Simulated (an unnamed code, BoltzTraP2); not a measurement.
## Carriers in ZnO (zincite)

How do electrons and holes move in ZnO (zincite)? Find the band edges, their curvature and the transport coefficients against doping.

Calculated with the unnamed code; DFT LDA, scalar-relativistic, plane waves, PAW.

**Measured values to reproduce.**

For ZnO, wurtzite (bulk crystal), “Band structure of ZnO from resonant x-ray emission spectroscopy” (2008, arxiv:0805.4641) quotes earlier work: band gap (fundamental direct gap at Gamma, experimental literature value) 3.4 eV [Rounded literature value quoted in passing for comparison with theory; sample, method and …].

## Step 1: Starting point

It takes space group P6_3mc (No. 186, hexagonal). The conventional cell has a = 3.249 Å, b = 3.249 Å, c = 5.206 Å, α = 90.00°, β = 90.00°, γ = 120.00°. Nearest to Zn lie 4 O at 1.97 to 1.98 Å. Nearest to O lie 4 Zn at 1.97 to 1.98 Å. Farther neighbours and most contacts between anions are not listed.

## Step 2: A first look on a coarse mesh

A cheap first run: it tells metal from semiconductor and sets the mesh and the occupations of what follows.

Contents of input.yaml:

```yaml
crystal:
  lattice:
    - [3.249308, 0.0, 0.0]
    - [-1.624654, 2.813983, 0.0]
    - [0.0, 0.0, 5.205709]
  atoms:
    - { symbol: Zn, position: [0.333333, 0.666667, 0.5] }
    - { symbol: Zn, position: [0.666667, 0.333333, 0.0] }
    - { symbol: O, position: [0.666667, 0.333333, 0.37901] }
    - { symbol: O, position: [0.333333, 0.666667, 0.87901] }
kpoints:
  mp_grid: { grid: [6, 6, 4] }
hamiltonian:
  xc: lda
scf:
  occupations: { method: gaussian, width: 0.05 }
output:
  forces: true
  stress: true
  eigenvalues: true
```

Started as:

```console
$ dft run input.yaml --threads 4 --pin off --max-ram 9216MiB --backend cpu --events-out ev --progress --plain --runs-dir out
```

Numbers of over 12 decimals in the logs are rounded to 6 here.

The log of the run:

```text
Warning: the atoms were moved onto the symmetric positions of the space group found under crystal.symmetry.tolerance 1.0e-5 (fractional; no operation is sought that the atoms, as they stand in a round, miss by more than twice it, and no atom is moved by as much as it), and the run uses the moved positions. Before a round's move an operation carried an atom to 3.25e-6 Å from where it should land, the largest such dist [...]
Engine: dft, aarch64-unknown-linux-gnu
Pseudopotentials: kind: paw
Pseudopotential: Zn, paw, valence charge 12, recommended cutoff 420 eV (normal), Zn.paw
Pseudopotential: O, paw, valence charge 6, recommended cutoff 420 eV (normal), O.paw
Functional definition: SPW92
  exchange = slater_x
  correlation = pw_c
Crystal: 4 atoms, lattice volume = 47.598 Å³
Basis set: ecut = 420 eV, 941 PW (Γ)
Bands: 22, of which v1, the nominal top of the filled ones, is band 18 counted from 1 (17 counted from 0)
Symmetry: 12 space group operations
Space group: P63mc (ITA 186), of the structure as read, at distance tolerance 3.6e-5 Å
k-points: 21 of 144 (time reversal used)
Non-local potential: Zn, projectors of the file, l = 0: 2, l = 1: 2, l = 2: 3, l = 3: 1
Non-local potential: O, projectors of the file, l = 0: 2, l = 1: 2, l = 2: 1
PAW form: soft (Blöchl's): semilocal exchange-correlation on the pseudo side does not see the compensation charge
PAW frozen core: Zn, regenerated for the run's functional, and the local potential with it (the file was generated under x = pbe(κ = 0.804, μ = 0.219515), c = pbe(β = 0.066725))
PAW frozen core: O, regenerated for the run's functional, and the local potential with it (the file was generated under x = pbe(κ = 0.804, μ = 0.219515), c = pbe(β = 0.066725))
PAW one-centre angular grid: Zn, 590 points (default); XC on 64 Gauss nodes
PAW one-centre angular grid: O, 110 points (default); XC on 64 Gauss nodes
Initial density: superposition of atomic densities (neutral atoms: chi_scale 0, normalization atom), corrected by the library's trained network
Initial wavefunctions: pseudopotential atomic-orbital guess
Functional: x = slater, c = lda
SCF iter   1: F=—  HF=-7603.920187 eV  |F-HF|=—  |Δ(HF+E_count)|=         —  Δρ=1.85e-2  dr2=1.40e-1  ethr=1.77e-3  ⟨swp⟩=6.0  Hψ=2005  notcnv=0
preconditioner: auto → Resta (q_TF=auto, 2.604 Å⁻¹)  ε∞=7.7  [insulator: Δε(μ)=0.553 eV  Ē_g=12.492 eV  σ=0.050 eV  W_gap=1.00  n_scr=22 (ndim 8)  ℏωp=32.3 eV  f_vac=0.035  D(μ)=0.00/eV (n_scr^D=0)  ε∞_Penn≈7.7]
SCF iter   2: F=—  HF=-7603.884629 eV  |F-HF|=—  |Δ(HF+E_count)|=   3.56e-2  Δρ=3.83e-3  dr2=2.63e-3  ethr=3.88e-4  ⟨swp⟩=3.0  Hψ=1078  notcnv=0
SCF iter   3: F=—  HF=-7603.883905 eV  |F-HF|=—  |Δ(HF+E_count)|=   7.24e-4  Δρ=2.05e-3  dr2=1.15e-3  ethr=7.30e-6  ⟨swp⟩=1.1  Hψ=498  notcnv=0
SCF iter   4: F=—  HF=-7603.883540 eV  |F-HF|=—  |Δ(HF+E_count)|=   3.65e-4  Δρ=4.48e-4  dr2=5.32e-5  ethr=3.19e-6  ⟨swp⟩=2.1  Hψ=843  notcnv=0
SCF iter   5: F=—  HF=-7603.883523 eV  |F-HF|=—  |Δ(HF+E_count)|=   1.74e-5  Δρ=1.56e-4  dr2=1.09e-5  ethr=1.48e-7  ⟨swp⟩=2.0  Hψ=798  notcnv=0
SCF iter   6: F=—  HF=-7603.883525 eV  |F-HF|=—  |Δ(HF+E_count)|=   2.69e-6  Δρ=3.32e-5  dr2=6.19e-7  ethr=3.02e-8  ⟨swp⟩=2.6  Hψ=821  notcnv=0
SCF iter   7: F=-7603.883525 eV  HF=-7603.883525 eV  |F-HF|=3.31e-9  |Δ(HF+E_count)|=   1.57e-7  Δρ=9.40e-6  dr2=4.88e-8  ethr=2.78e-10  ⟨swp⟩=4.1  Hψ=1688  notcnv=0
SCF 1 converged in 7 iterations: F = -7603.883525 eV  dr2 = 4.88e-8
  greatest PAW one-centre occupation: 0.987 electrons in one spin orbital (limit 2), on the Zn atom at site 0 (counted from 0), in its partial waves of l = 2
SCF converged after 7 iterations
Free energy (F): -7603.883525 eV
Harris-Foulkes:  -7603.883525 eV  (|F-HF|=3.31e-9)
Internal energy: -7603.883525 eV  (E = F + TS)
E sigma→0 (E₀):  -7603.883525 eV
Fermi energy:    7.137604 eV
--- Per-component energies (eV) ---
  E_band       = 48.736273
  E_kinetic    = 609.305797
  E_local      = -4008.148917  (includes V_loc(G=0)·N_el)
  E_nonlocal   = 1343.942076
  E_hartree    = 1638.644429
  E_xc         = -413.433202
  E_vxc        = -290.322051  (∫ρ·V_xc dr)
  E_paw        = -3814.911342  (= ΣΔE_a)
  E_vpaw       = -883.345306  (= ΣTr[D̂ρ^β])
  E_aug_tail   = 0.004351  (compensation charges beyond the density's cutoff)
  E_ewald      = -2962.594842
  E_core_change = 3.308126  (= ΣΔE_core)
  E_smearing   = -0.000000  (= −TS)
  E_closure    = 0.000000  (closes the sum)
  Σ components = -7603.883525   (vs F -7603.883525, Δ=0.00e0)
--- Forces (eV/Å), atoms counted from 1 ---
  atom   1  Zn     0.00000000    -0.00000000    -0.05136338
  atom   2  Zn     0.00000000     0.00000000    -0.05136338
  atom   3  O      0.00000000    -0.00000000     0.05132989
  atom   4  O      0.00000000     0.00000000     0.05132989
  max |Σ_I F_I| component: 6.70e-5 eV/Å
--- Stress (GPa, compression-positive) ---
       -7.643827      -0.000000       0.000000
       -0.000000      -7.643827      -0.000000
       -0.000000       0.000000      -5.944354
  P = ⅓ Tr σ = -7.0773 GPa (-70.773 kbar)
--- Band table (eV; the first three rows and the last of 21) ---
  k-point 0: bands = [... 14 lower, 5.9504, 6.6964, 6.7695, 6.7695, 7.5034, 11.8511, 14.8886, 19.4321]
  k-point 1: bands = [... 14 lower, 6.0724, 6.0724, 6.6515, 6.6515, 8.6486, 11.3678, 15.3347, 18.9287]
  k-point 2: bands = [... 14 lower, 6.3642, 6.3642, 6.3642, 6.3642, 10.1549, 10.1549, 16.7015, 16.7015]
  k-point 20: bands = [... 14 lower, 4.0455, 4.0455, 5.5334, 5.5334, 14.6239, 14.6239, 14.6583, 14.6583]
```

It took 0.65 s on 4 threads of Arm Neoverse V2, shared host; peak memory 0.32 GiB; 1.9 s of CPU time.

A gap read on the k-mesh alone can miss the band edges.

This step gave:

```yaml
free_energy: -7603.8835 eV
pressure: -7.077 GPa
energy_per_atom: -1900.9709 eV
volume_per_atom: 11.90 Å³
vbm_k: 0, 0, 0
cbm_k: 0, 0, 0
gap_on_the_ground_state_mesh: 0.7338 eV
direct_gap_on_the_ground_state_mesh: 0.7338 eV
```

Force by atom:

```
atom  x (eV/Å)  y (eV/Å)  z (eV/Å)    size
 Zn1    0.0000    0.0000   -0.0514  0.0514
 Zn2    0.0000    0.0000   -0.0514  0.0514
  O3    0.0000    0.0000    0.0513  0.0513
  O4    0.0000    0.0000    0.0513  0.0513
```

The cell starts stretched (-7.1 GPa), and the mesh shows a gap of 0.73 eV.

## Step 3: The cell as tabulated

The cell keeps its given size, so that the results do not carry the functional's error in volume. The ions relax in it.

input.yaml, the sections that differ from step 2:

```yaml
kpoints:
  mp_grid: { grid: [9, 9, 6] }
scf:
  occupations: { method: gaussian, width: 0.02 }
output:
  forces: true
  stress: true
  eigenvalues: true
  populations: true
  write_density: true
  write_potential: true
  elf: true
  volumetric_format: npy
relax:
  adjacent_minimum: "off"
  f_tol: 0.001
  max_steps: 60
# crystal, hamiltonian: as in step 2
```

The log of the run:

```text
[...]
Warning: output.stress: scf.convergence.dr2_threshold = 1e-9 eV (the default of a walk held to its f_tol) is looser than the 4e-10 eV advised for a printed stress (1e-10 eV for each atom of the cell: 4). What an SCF threshold leaves in a stress goes as its square root, and in the free energy as the threshold itself, and one threshold admits the most on a small cell: [figures from the program's tests cut] Every solve  [...]
[...]
Crystal: 4 atoms, lattice volume = 47.598 Å³
Basis set: ecut = 420 eV, 941 PW (Γ)
Bands: 22, of which v1, the nominal top of the filled ones, is band 18 counted from 1 (17 counted from 0)
Symmetry: 12 space group operations
[...]
k-points: 48 of 486 (time reversal used)
[...]
SCF iter   1: F=—  HF=-7603.923265 eV  |F-HF|=—  |Δ(HF+E_count)|=         —  Δρ=1.87e-2  dr2=1.42e-1  ethr=1.77e-3  ⟨swp⟩=6.0  Hψ=4650  notcnv=0
[...]
SCF iter   7: F=-7603.885768 eV  HF=-7603.885768 eV  |F-HF|=2.02e-9  |Δ(HF+E_count)|=   1.77e-7  Δρ=1.01e-5  dr2=5.64e-8  ethr=2.78e-10  ⟨swp⟩=7.2  Hψ=6503  notcnv=0
SCF 1 converged in 7 iterations: F = -7603.885768 eV  dr2 = 5.64e-8
[...]
relax step   1: F+E_penalty+E_count = -7603.88576781 eV  Δ(F+E_penalty+E_count) = +0.000e0 eV  max|allowed force component| = 5.145e-2 eV/Å  Δτ_max = 0.0000 Å  (7 SCF iters, dr2 threshold 1.00e-7 eV, accepted)
[...]
iter 1 solved again at ethr=1.37e-8 eV; its pass at ethr=3.10e-3 eV (dr2=4.94e-6 eV) is discarded
[...]
SCF iter   3: F=-7603.885904 eV  HF=-7603.885904 eV  |F-HF|=7.57e-9  |Δ(HF+E_count)|=   5.01e-7  Δρ=6.86e-6  dr2=1.49e-8  ethr=4.60e-10  ⟨swp⟩=6.2  Hψ=7359  notcnv=0
SCF 2 converged in 3 iterations: F = -7603.885904 eV  dr2 = 1.49e-8
relax step   2: F+E_penalty+E_count = -7603.88590412 eV  Δ(F+E_penalty+E_count) = -1.363e-4 eV  max|allowed force component| = 4.256e-2 eV/Å  Δτ_max = 0.0007 Å  (3 SCF iters, dr2 threshold 1.65e-7 eV, accepted)
SCF iter   1: F=—  HF=-7603.886270 eV  |F-HF|=—  |Δ(HF+E_count)|=         —  Δρ=7.77e-4  dr2=1.18e-4  ethr=3.27e-6  ⟨swp⟩=3.2  Hψ=3040  notcnv=0
[...]
SCF iter   4: F=-7603.886208 eV  HF=-7603.886208 eV  |F-HF|=9.74e-8  |Δ(HF+E_count)|=   3.32e-7  Δρ=1.46e-5  dr2=6.38e-8  ethr=3.14e-10  ⟨swp⟩=9.1  Hψ=7564  notcnv=0
SCF 3 converged in 4 iterations: F = -7603.886208 eV  dr2 = 6.38e-8
[...]
relax step   3: F+E_penalty+E_count = -7603.88620769 eV  Δ(F+E_penalty+E_count) = -3.036e-4 eV  max|allowed force component| = 1.404e-3 eV/Å  Δτ_max = 0.0035 Å  (4 SCF iters, dr2 threshold 1.13e-7 eV, accepted)
[...]
relax step   4: F+E_penalty+E_count = -7603.88620776 eV  Δ(F+E_penalty+E_count) = -6.390e-8 eV  max|allowed force component| = 1.437e-3 eV/Å  Δτ_max = 0.0000 Å  (5 SCF iters, accepted)
SCF iter   1: F=—  HF=-7603.886208 eV  |F-HF|=—  |Δ(HF+E_count)|=         —  Δρ=3.15e-5  dr2=1.94e-7  ethr=5.34e-9  ⟨swp⟩=2.0  Hψ=2690  notcnv=0
[...]
SCF iter   3: F=-7603.886208 eV  HF=-7603.886208 eV  |F-HF|=4.06e-10  |Δ(HF+E_count)|=   1.93e-8  Δρ=1.26e-6  dr2=5.14e-10  ethr=2.78e-12  ⟨swp⟩=5.3  Hψ=6555  notcnv=0
SCF 5 converged in 3 iterations: F = -7603.886208 eV  dr2 = 5.14e-10
relax step   5: F+E_penalty+E_count = -7603.88620811 eV  Δ(F+E_penalty+E_count) = -3.500e-7 eV  max|allowed force component| = 1.945e-4 eV/Å  Δτ_max = 0.0001 Å  (3 SCF iters, accepted)
SCF converged after 3 iterations
Free energy (F): -7603.886208 eV
[...]
Internal energy: -7603.886208 eV  (E = F + TS)
E sigma→0 (E₀):  -7603.886208 eV
Fermi energy:    7.137154 eV
[...]
--- Forces (eV/Å), atoms counted from 1 ---
  atom   1  Zn     0.00000000    -0.00000000     0.00018373
  atom   2  Zn    -0.00000000     0.00000000     0.00018373
  atom   3  O      0.00000000    -0.00000000    -0.00020530
  atom   4  O     -0.00000000     0.00000000    -0.00020530
  max |Σ_I F_I| component: 4.31e-5 eV/Å
--- Stress (GPa, compression-positive) ---
       -7.447309       0.000000       0.000000
        0.000000      -7.447309      -0.000000
        0.000000      -0.000000      -6.357121
  P = ⅓ Tr σ = -7.0839 GPa (-70.839 kbar)
--- Band table (eV; the first three rows and the last of 48) ---
  k-point 0: bands = [... 14 lower, 5.9648, 6.6854, 6.7696, 6.7696, 7.5043, 11.8421, 14.8807, 19.4294]
  k-point 1: bands = [... 14 lower, 6.0196, 6.1164, 6.7161, 6.7161, 8.1595, 11.6234, 15.0758, 19.4335]
  k-point 2: bands = [... 14 lower, 6.1693, 6.1693, 6.5719, 6.5719, 9.1556, 11.0215, 15.6697, 18.1049]
  k-point 47: bands = [... 14 lower, 4.0275, 4.0275, 5.5383, 5.5383, 14.6394, 14.6394, 14.6470, 14.6470]
--- Relaxed structure (5 steps of the walk, 5 accepted, 0 SCFs on fresh bases) ---
  F+E_penalty+E_count = -7603.88620811 eV   max|allowed force component| = 1.945e-4 eV/Å
  atoms:
    - { symbol: Zn, position: [0.333333, 0.666667, 0.499167] }
    - { symbol: Zn, position: [0.666667, 0.333333, -0.000833166] }
    - { symbol: O, position: [0.666667, 0.333333, 0.379843] }
    - { symbol: O, position: [0.333333, 0.666667, 0.879843] }
--- Löwdin populations: 4 sites ---
  site symbol       q [e]
     0     Zn     10.5897
     1     Zn     10.5897
     2      O      7.2283
     3      O      7.2283
  spilling = 0.010112 (of n_electrons = 36.000000)
```

Run time: 5.2 s. Hardware: 4 threads; peak memory 0.4 GiB.

No atom moved by 0.005 Å in the relaxation.

This step gave:

```yaml
free_energy: -7603.8862 eV
pressure: -7.084 GPa
energy_per_atom: -1900.9716 eV
gap_on_the_ground_state_mesh: 0.7347 eV
direct_gap_on_the_ground_state_mesh: 0.7347 eV
```

ELF in the ac plane at fractional y = 0.333, with atoms of Zn and O within 0.2 Å of it. It is the smooth field of the valence electrons, not physical close to the nuclei.

Ten even steps from '0' (0.00) to '9' (0.83):
```
23555321100000011
24666421100000111
35676521111001111
35666531122222112
35665432112221112
24454321111111111
12333211000000001
11111110000000000
11111100000000000
11111110011111100
11121111123443211
11222112356776531
11222113689998752
11121124899999973
21111136999889985
21111147997458996
31111248996347997
31111247998668997
31001247899999986
21000135799999874
10000013456776542
10000011222222211
10000011111111111
11000111110001111
11111112100000111
11222111100000011
12343211100000011
```
Columns run along a (3.2 Å), rows up along c (5.2 Å). Atoms in or near the plane, at fractional coordinates: Zn at (0.67, 0.00), O at (0.67, 0.38).

Valence density in the ac plane at fractional y = 0.333, with atoms of Zn and O within 0.2 Å of it. It is the smooth field of the valence electrons, not physical close to the nuclei.

Ten steps, logarithmic in the rise over the least value, from '0' (0 e/Å³) to '9' (40 e/Å³):
```
11111111357987421
11111111235665321
11111111123433211
01111100111221100
00111000001110000
00000000000000000
00000000000000000
00000000000000000
00000000000000000
00000000000000000
00000000000000000
00111000011111000
01111101112222110
11111111223443211
11111111245554321
10000012345665421
10000012345665421
00000011345655321
00000001234544311
00000000123332210
00000000112221100
00000000011111100
00000000112221100
00000000123333210
00000001235665321
00000001357987421
00000011368997521
```
Columns run along a (3.2 Å), rows up along c (5.2 Å). Atoms in or near the plane, at fractional coordinates: Zn at (0.67, 0.00), O at (0.67, 0.38).

Electrostatic potential energy in the ac plane at fractional y = 0.333, with atoms of Zn and O within 0.2 Å of it. With pseudopotentials it is smooth inside the atoms' cores, unlike the true potential.

Ten even steps from '_' (-37 eV) to '@' (11 eV):
```
@@@@@@@@@@@@%%**--..________::==##
@@@@@@@@@@@@%%##==::........--++##
@@@@@@@@@@@@@@%%**==--::::--==##%%
@@@@@@@@@@@@@@@@%%**++====++##%%@@
@@@@@@@@@@@@@@@@@@%%%%####%%@@@@@@
@@@@@@@@@@@@@@@@@@@@@@@@@@@@@@@@@@
@@@@@@@@@@@@@@@@@@@@@@@@@@@@@@@@@@
@@@@@@@@@@@@@@@@@@@@@@@@@@@@@@@@@@
@@@@@@@@@@@@@@@@@@@@@@@@@@@@@@@@@@
@@@@@@@@@@@@@@@@@@@@@@@@@@@@@@@@@@
@@@@%%%%%%@@@@@@@@@@@@@@@@@@@@@@@@
@@%%%%##%%%%@@@@@@@@@@@@@@@@@@@@@@
@@%%######%%@@@@@@@@%%##%%@@@@@@@@
@@%%######%%@@@@@@##==----++%%@@@@
@@%%%%##%%%%@@@@##--..____..==%%@@
@@@@%%%%%%@@@@@@++..________--##@@
@@@@@@@@@@@@@@@@++..________::##@@
@@@@@@@@@@@@@@@@**::______..--%%@@
@@@@@@@@@@@@@@@@%%++::....--**@@@@
@@@@@@@@@@@@@@@@@@%%**++++##@@@@@@
@@@@@@@@@@@@@@@@@@@@@@@@@@@@@@@@@@
@@@@@@@@@@@@@@@@@@%%%%####%%@@@@@@
@@@@@@@@@@@@@@@@%%**++++++++##%%@@
@@@@@@@@@@@@@@%%**==--::::--==##%%
@@@@@@@@@@@@@@##==::........--++##
@@@@@@@@@@@@%%**--..________::==##
%%@@@@@@@@@@%%++--..________::--**
```
Columns run along a (3.2 Å; values clipped at the 3rd and 97th percentile), rows up along c (5.2 Å). Atoms in or near the plane, at fractional coordinates: Zn at (0.67, 0.00), O at (0.67, 0.38).

## Step 4: Band mesh and path

A mesh of 24×24×12 points at fixed density shows where the extrema lie and feeds the interpolation.

Contents of input.yaml:

```yaml
crystal:
  lattice:
    - [3.2493078425, 0.0, 0.0]
    - [-1.6246539213, 2.8139831364, 0.0]
    - [0.0, 0.0, 5.205709]
  atoms:
    - { symbol: Zn, position: [0.3333333333, 0.6666666667, 0.4991668338] }
    - { symbol: Zn, position: [0.6666666667, 0.3333333333, -0.0008331662] }
    - { symbol: O, position: [0.6666666667, 0.3333333333, 0.3798431662] }
    - { symbol: O, position: [0.3333333333, 0.6666666667, 0.8798431662] }
kpoints:
  mp_grid: { grid: [9, 9, 6] }
  band_path:
    path:
      - [[0.0, 0.0, 0.0], [0.5, 0.0, 0.0], [0.33333333, 0.33333333, 0.0], [0.0, 0.0, 0.0], [0.0, 0.0, 0.5], [0.5, 0.0, 0.5], [0.33333333, 0.33333333, 0.5], [0.0, 0.0, 0.5]]
      - [[0.5, 0.0, 0.5], [0.5, 0.0, 0.0]]
      - [[0.33333333, 0.33333333, 0.5], [0.33333333, 0.33333333, 0.0]]
    npoints: 8
hamiltonian:
  xc: lda
scf:
  occupations: { method: gaussian, width: 0.01 }
  n_extra_bands: 10
output:
  eigenvalues: true
  boltztrap: { nscf_kmesh: [24, 24, 12] }
checkpoint:
  read: start.run
  write: ck
  compress: false
  write_wavefunctions: false
  write_every: 100000
```

The log of the run:

```text
[...]
Crystal: 4 atoms, lattice volume = 47.598 Å³
Basis set: ecut = 420 eV, 941 PW (Γ)
Bands: 28, of which v1, the nominal top of the filled ones, is band 18 counted from 1 (17 counted from 0)
Symmetry: 12 space group operations
[...]
k-points: 48 of 486 (time reversal used)
[...]
SCF iter   1: F=—  HF=-7603.886208 eV  |F-HF|=—  |Δ(HF+E_count)|=         —  Δρ=1.26e-6  dr2=5.24e-10  ethr=8.78e-8  ⟨swp⟩=3.0  Hψ=9995  notcnv=0
eigensolver tolerance schedule: the retry pair's looser diagonalisation over-reported the residual by 60274.49 of it (diagonalisation noise at an unbounded share of the residual, at the tolerance the schedule requests for it); recorded, not acted on — ethr = c·dr2/N_el stays at c = 1.0e-1
[...]
SCF iter   2: F=-7603.886208 eV  HF=-7603.886208 eV  |F-HF|=9.73e-11  |Δ(HF+E_count)|=   2.42e-9  Δρ=8.14e-7  dr2=2.40e-10  ethr=1.46e-12  ⟨swp⟩=4.7  Hψ=4276  notcnv=0
SCF 1 converged in 2 iterations: F = -7603.886208 eV  dr2 = 2.40e-10
[...]
NSCF: frozen V_eff on 75 k-points
[...]
SCF converged after 2 iterations
Free energy (F): -7603.886208 eV
[...]
Internal energy: -7603.886208 eV  (E = F + TS)
E sigma→0 (E₀):  -7603.886208 eV
Fermi energy:    7.137013 eV
[...]
--- Band table (eV; the first three rows and the last of 48) ---
  k-point 0: bands = [... 14 lower, 5.9648, 6.6854, 6.7696, 6.7696, 7.5043, 11.8421, 14.8807, 19.4294, ... 6 higher]
  k-point 1: bands = [... 14 lower, 6.0196, 6.1164, 6.7161, 6.7161, 8.1595, 11.6234, 15.0758, 19.4335, ... 6 higher]
  k-point 2: bands = [... 14 lower, 6.1693, 6.1693, 6.5719, 6.5719, 9.1556, 11.0215, 15.6697, 18.1049, ... 6 higher]
  k-point 47: bands = [... 14 lower, 4.0275, 4.0275, 5.5383, 5.5383, 14.6394, 14.6394, 14.6470, 14.6470, ... 6 higher]
```

Elapsed: 10 s, on 4 threads; peak memory 0.49 GiB; 40 s of CPU time.

The electronic bands at the labelled points (eV, zero at the Fermi level of the run; v1 is the highest filled band, c1 the lowest empty one):

```
    point     v4     v3     v2     v1    c1    c2
        Γ  -1.17  -0.45  -0.37  -0.37  0.37  4.71
  halfway  -2.11  -1.89  -0.88  -0.77  2.83  6.52
        M  -3.23  -2.66  -1.66  -1.22  5.30  6.35
  halfway  -3.58  -2.78  -1.92  -1.59  5.98  6.95
        K  -3.94  -2.30  -2.30  -2.13  7.19  7.19
  halfway  -2.69  -2.11  -1.04  -0.99  3.40  6.91
        Γ  -1.17  -0.45  -0.37  -0.37  0.37  4.71
  halfway  -1.05  -1.05  -0.48  -0.48  1.51  4.23
        A  -0.77  -0.77  -0.77  -0.77  3.02  3.02
  halfway  -1.69  -1.69  -1.31  -1.31  4.32  4.32
        L  -1.90  -1.90  -1.73  -1.73  5.22  5.22
  halfway  -2.53  -2.53  -1.63  -1.63  5.99  5.99
        H  -3.11  -3.11  -1.60  -1.60  7.50  7.50
  halfway  -1.78  -1.78  -1.58  -1.58  4.71  4.71
        A  -0.77  -0.77  -0.77  -0.77  3.02  3.02
jump to L  -1.90  -1.90  -1.73  -1.73  5.22  5.22
  halfway  -2.62  -2.42  -1.50  -1.42  5.01  6.00
        M  -3.23  -2.66  -1.66  -1.22  5.30  6.35
jump to H  -3.11  -3.11  -1.60  -1.60  7.50  7.50
  halfway  -3.83  -2.43  -1.94  -1.94  7.28  7.28
        K  -3.94  -2.30  -2.30  -2.13  7.19  7.19
```

The path shows a direct gap of 0.73 eV (valence top at Γ, conduction bottom at Γ).

[end of part 1 of 3]

[Launcher and loader lines and one remark on files are left out of these logs.]

[Logs are printed without paths, hosts, clocks, repeated set-up lines and the standing remarks that a program may print on its own settings, such as how far it seeks lower states.]

[Hosts, paths, dates, database ids (printed as entryN), source tags and the programs' standing remarks are cut or masked in the printed files.]
